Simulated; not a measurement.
# Magnetic state of EuZnGe from several starts

Aim: find out whether EuZnGe carries moments, and which collinear order costs least.

Main program and level: unnamed code; PBEsol with U = 7.8 eV on Eu f; plane-wave spin-polarised DFT, collinear, default PAW files, self-consistent single point.

Report form: the programs' logs are mostly left out.

In doubt: couplings from runs with rigid moments are approximate, which bears on exchange couplings and what follows from them.

## Step 1: Set-up

Symmetry: P-6m2, No. 187, hexagonal system. The conventional cell has a = 4.296 Å, b = 4.296 Å, c = 4.463 Å, α = 90.00°, β = 90.00°, γ = 120.00°. Eu has 6 Zn at 3.34 Å and 6 Ge at 3.34 Å nearest. Nearest to Zn lie 3 Ge at 2.48 Å and 6 Eu at 3.34 Å. Ge has 3 Zn at 2.48 Å and 6 Eu at 3.34 Å nearest. Farther neighbours are not listed.

## Step 2: Run 1 (ferro +)

A self-consistent run from these starting moments shows which magnetic state they lead to.

All moments start parallel, the simplest order.

Input file input.yaml:

```yaml
crystal:
  lattice:
    - [4.2956491117, 0.0, 0.0]
    - [-2.1478245558, 3.7201412564, 0.0]
    - [0.0, 0.0, 4.463422]
  atoms:
    - { symbol: Eu, position: [0.0, 0.0, 0.0], spin: 7.0 }
    - { symbol: Zn, position: [0.33333333, 0.66666667, 0.5] }
    - { symbol: Ge, position: [0.66666667, 0.33333333, 0.5] }
magnetization:
  spin_polarized: true
kpoints:
  mp_grid: { grid: [12, 12, 10] }
hamiltonian:
  xc: pbesol
  hubbard: { sites: [{ species: Eu, l: f, u_eff: 7.8 }] }
scf:
  occupations: { method: fermi_dirac, width: 0.1 }
  lower_state_search: "off"
checkpoint:
  write: ground.run
  compress: false
  write_wavefunctions: false
  write_every: 100000
output:
  write_density: true
  write_potential: true
  elf: true
  volumetric_format: npy
```

Command:

```console
$ dft run input.yaml --threads 2 --pin off --max-ram 5120MiB --backend cpu --events-out ev --progress --plain --runs-dir out
```

Elapsed: 54 s, on 2 threads of Arm Neoverse V1, shared host; peak memory 0.69 GiB; 1.7 min of CPU time.

Site moment by atom:

```csv
atom,site moment (μB)
Eu1,6.96
Zn2,0.01
Ge3,-0.03
```

The run ends ferromagnetic, with moments up to 6.96 μB.

Spin density in the ab plane at fractional z = 0.500, with atoms of Zn and Ge within 0.2 Å of it.

Ten even steps from '0' (-7.73 × 1e-3 e/Å³) to '9' (6.06 × 1e-3 e/Å³), each cell a mean:
```
88764322346788
87654333456788
76544444456777
55443244455666
33440143334444
22443442122221
12444421001100
13444310034200
34554310397201
56665312695123
67765322442245
88775310012467
88875310014678
88865310135788
```
Columns run along a (4.3 Å), rows up along b (4.3 Å). Atoms in or near the plane, at fractional coordinates: Zn at (0.33, 0.67), Ge at (0.67, 0.33).

Valence density in the ab plane at fractional z = 0.500, with atoms of Zn and Ge within 0.2 Å of it. It is the smooth field of the valence electrons, not physical close to the nuclei.

Ten steps, logarithmic in the rise over the least value, from '0' (0 e/Å³) to '9' (35 e/Å³), each cell a mean:
```
00000111100000
00001222100000
00023553100000
00147863100000
01269962100000
11368631111111
11344311123321
11121111367521
10110113699521
00000114898411
00000124674210
00000113331100
00000111111000
00000111110000
```
Columns run along a (4.3 Å), rows up along b (4.3 Å). Atoms in or near the plane, at fractional coordinates: Zn at (0.33, 0.67), Ge at (0.67, 0.33).

ELF in the ab plane at fractional z = 0.500, with atoms of Zn and Ge within 0.2 Å of it. It is the smooth field of the valence electrons, not physical close to the nuclei.

Values, 14 rows by 14 columns, each cell a mean:
```
0.09 0.13 0.24 0.33 0.35 0.33 0.31 0.31 0.33 0.36 0.32 0.21 0.12 0.08
0.15 0.22 0.28 0.27 0.24 0.20 0.18 0.21 0.24 0.28 0.28 0.21 0.15 0.13
0.29 0.31 0.26 0.21 0.12 0.05 0.05 0.15 0.23 0.28 0.31 0.28 0.25 0.25
0.40 0.31 0.22 0.11 0.02 0.00 0.01 0.15 0.24 0.35 0.42 0.41 0.41 0.41
0.46 0.29 0.16 0.03 0.00 0.00 0.04 0.20 0.31 0.49 0.51 0.48 0.49 0.52
0.46 0.27 0.13 0.02 0.01 0.04 0.15 0.31 0.49 0.50 0.43 0.40 0.44 0.53
0.46 0.27 0.16 0.08 0.09 0.17 0.28 0.49 0.50 0.38 0.30 0.31 0.41 0.52
0.47 0.28 0.22 0.21 0.23 0.32 0.49 0.48 0.32 0.13 0.07 0.16 0.38 0.51
0.47 0.31 0.25 0.26 0.33 0.49 0.51 0.35 0.12 0.05 0.03 0.15 0.39 0.52
0.42 0.33 0.29 0.34 0.46 0.51 0.42 0.21 0.04 0.05 0.07 0.27 0.44 0.52
0.31 0.24 0.25 0.33 0.46 0.46 0.39 0.21 0.09 0.11 0.24 0.39 0.47 0.44
0.17 0.15 0.19 0.31 0.45 0.46 0.41 0.33 0.29 0.34 0.41 0.46 0.42 0.29
0.09 0.10 0.17 0.31 0.46 0.52 0.49 0.47 0.47 0.49 0.50 0.43 0.27 0.15
0.07 0.09 0.18 0.32 0.46 0.53 0.54 0.53 0.54 0.53 0.45 0.31 0.16 0.09
```
Columns run along a (4.3 Å), rows up along b (4.3 Å). Atoms in or near the plane, at fractional coordinates: Zn at (0.33, 0.67), Ge at (0.67, 0.33).

## Step 3: Run 2 (antiferro q=(0,0,1/2) +−)

Wavevectors q are in fractions of the reciprocal vectors of the first cell as typed.

Opposed moments come next; the k mesh has the same density, so that energies compare.

This order needs a doubled cell of 6 atoms.

input.yaml, the sections that differ from step 2:

```yaml
crystal:
  lattice:
    - [4.2956491117, 0.0, 0.0]
    - [-2.1478245558, 3.7201412564, 0.0]
    - [0.0, 0.0, 8.926844]
  atoms:
    - { symbol: Eu, position: [0.0, 0.0, 0.0], spin: 7.0 }
    - { symbol: Eu, position: [0.0, 0.0, 0.5], spin: -7.0 }
    - { symbol: Zn, position: [0.33333333, 0.66666667, 0.25] }
    - { symbol: Zn, position: [0.33333333, 0.66666667, 0.75] }
    - { symbol: Ge, position: [0.66666667, 0.33333333, 0.25] }
    - { symbol: Ge, position: [0.66666667, 0.33333333, 0.75] }
kpoints:
  mp_grid: { grid: [12, 12, 5] }
# magnetization, hamiltonian, scf, checkpoint: as in step 2
# output: removed
```

The job ended after 51 s (2 threads; peak memory 0.98 GiB).

Site moment by atom:

```csv
atom,site moment (μB)
Eu1,6.95
Eu2,-6.95
Zn3,0.00
Zn4,0.00
Ge5,0.00
Ge6,0.00
```

The run ends antiferromagnetic, with moments up to 6.95 μB, 3.64 meV an atom above the first run in free energy.

## Step 4: Start 3: antiferro q=(0,1/2,0) +−

The cell is doubled to 6 atoms to hold this order.

This run holds the same structure in another cell (b 4.296 → 8.591 Å, c 8.927 → 4.463 Å).

input.yaml, the sections that differ from step 3:

```yaml
crystal:
  lattice:
    - [4.2956491117, 0.0, 0.0]
    - [-4.2956491116, 7.4402825128, 0.0]
    - [0.0, 0.0, 4.463422]
  atoms:
    - { symbol: Eu, position: [0.0, 0.0, 0.0], spin: 7.0 }
    - { symbol: Eu, position: [0.0, 0.5, 0.0], spin: -7.0 }
    - { symbol: Zn, position: [0.33333333, 0.333333335, 0.5] }
    - { symbol: Zn, position: [0.33333333, 0.833333335, 0.5] }
    - { symbol: Ge, position: [0.66666667, 0.166666665, 0.5] }
    - { symbol: Ge, position: [0.66666667, 0.666666665, 0.5] }
kpoints:
  mp_grid: { grid: [12, 6, 10] }
# magnetization, hamiltonian, scf, checkpoint: as in step 3
```

Wall time 2.5 min (2 threads); peak memory 1.9 GiB; 5.1 min of CPU time.

Site moment by atom:

```csv
atom,site moment (μB)
Eu1,6.95
Eu2,-6.95
Zn3,-0.01
Zn4,0.01
Ge5,-0.01
Ge6,0.01
```

The run ends antiferromagnetic, with moments up to 6.95 μB, 3.21 meV an atom above the first run in free energy.

## Step 5: Order 4, typed as antiferro q=(0,1/2,1/2) +−

The cell is doubled to 6 atoms to hold this order.

This run holds the same structure in another cell (c 4.463 → 6.195 Å, α 90.0 → 46.1°, β 90.0 → 110.3°).

input.yaml, the sections that differ from step 4:

```yaml
crystal:
  lattice:
    - [4.2956491117, 0.0, 0.0]
    - [-4.2956491116, 7.4402825128, 0.0]
    - [-2.1478245558, 3.7201412564, 4.463422]
  atoms:
    - { symbol: Eu, position: [0.0, 0.0, 0.0], spin: 7.0 }
    - { symbol: Eu, position: [0.0, 0.5, 0.0], spin: -7.0 }
    - { symbol: Zn, position: [0.33333333, 0.083333335, 0.5] }
    - { symbol: Zn, position: [0.33333333, 0.583333335, 0.5] }
    - { symbol: Ge, position: [0.66666667, 0.916666665, 0.5] }
    - { symbol: Ge, position: [0.66666667, 0.416666665, 0.5] }
kpoints:
  mp_grid: { grid: [12, 12, 12] }
# magnetization, hamiltonian, scf, checkpoint: as in step 4
```

Elapsed: 3.9 min, on 2 threads; peak memory 3.2 GiB; 7.9 min of CPU time.

The run ends antiferromagnetic, with moments up to 6.94 μB, 3.97 meV an atom above the first run in free energy.

## Step 6: The states side by side

Lowest of the starts tried; no proof of the ground state. Ranking, by row:

```csv
typed order,final state,order kept,energy over the lowest (meV an atom),energy (meV a magnetic atom),largest moment (μB),net moment (μB a cell),atoms
ferro +,ferromagnetic,yes,0,0,6.961,7.182,3
"antiferro q=(0,1/2,0) +-",antiferromagnetic,yes,3.207,9.621,6.951,0,6
"antiferro q=(0,0,1/2) +-",antiferromagnetic,yes,3.642,10.93,6.951,0,6
"antiferro q=(0,1/2,1/2) +-",antiferromagnetic,yes,3.965,11.9,6.944,0,6
```

## Step 7: Check by the couplings

Couplings from a run on the lowest state (rigid moments), the nearest shells, then any above a tenth of the largest J:

```csv
pair,distance (Å),mean J (meV),range within the shell (meV)
Eu–Eu,4.30,0.581,0
Eu–Eu,4.46,0.573,0
Eu–Eu,6.19,0.0368,0
Eu–Eu,7.44,0.00569,0
Eu–Eu,8.59,-0.0124,0
Eu–Eu,8.68,0.0865,0
Eu–Eu,8.93,-0.0397,0
Eu–Eu,9.68,0.0164,0
```

With E = −Σ J e·e over ordered pairs, summed pair by pair out to 11.37 Å, the orders cost (meV a magnetic atom):

```csv
typed order,self-consistent,from the couplings
ferro +,0.0,0.0
"antiferro q=(0,1/2,0) +-",9.6,6.7
"antiferro q=(0,0,1/2) +-",10.9,5.6
"antiferro q=(0,1/2,1/2) +-",11.9,8.4
```

## Step 8: Results

```json
{"lowest state found": "ferromagnetic (typed ferro +)", "largest site moment in that state": "6.96 μB", "net moment a cell in that state": "7.18 μB", "next state": "antiferromagnetic, 9.62 meV a magnetic atom higher"}
```

**Reading.** Of the runs that finished, the ferromagnetic state from the start «ferro +» lies lowest, with moments up to 6.96 μB, 9.6 meV a magnetic atom below the next, an antiferromagnetic state. The moments on Eu change by no more than 1 % between the orders, so they keep their size. The couplings rank the orders otherwise than the self-consistent runs; why was not tested.

To bear in mind: The k meshes of the cells are not all equivalent, which blurs small differences. Only free energies at a smearing of 0.1 eV are compared; with states at the Fermi level the differences shift at zero width. Only 4 distinct collinear end states were compared; further patterns, canted and longer-period orders are not in the ranking. The cell is a computed entry of a database, at its computed volume; whether it is the phase that this substance takes at low temperature was not checked, so the results belong to this structure alone. The program's own search for lower states was off in the run that this rests on. The 4f shell is half filled, so it carries no orbital moment to first order.

[Logs and program files are shortened in this print: banners, set-up blocks, solver, clock and traceback lines can be left out without a mark of their own.]

[Logs are printed without paths, hosts, clocks, repeated set-up lines and the standing remarks that a program may print on its own settings, such as how far it seeks lower states.]

[Hosts, paths, dates, database ids (printed as entryN), source tags and the programs' standing remarks are cut or masked in the printed files.]

[Where a cell is said to come from a database of computed structures, the database is the Materials Project.]
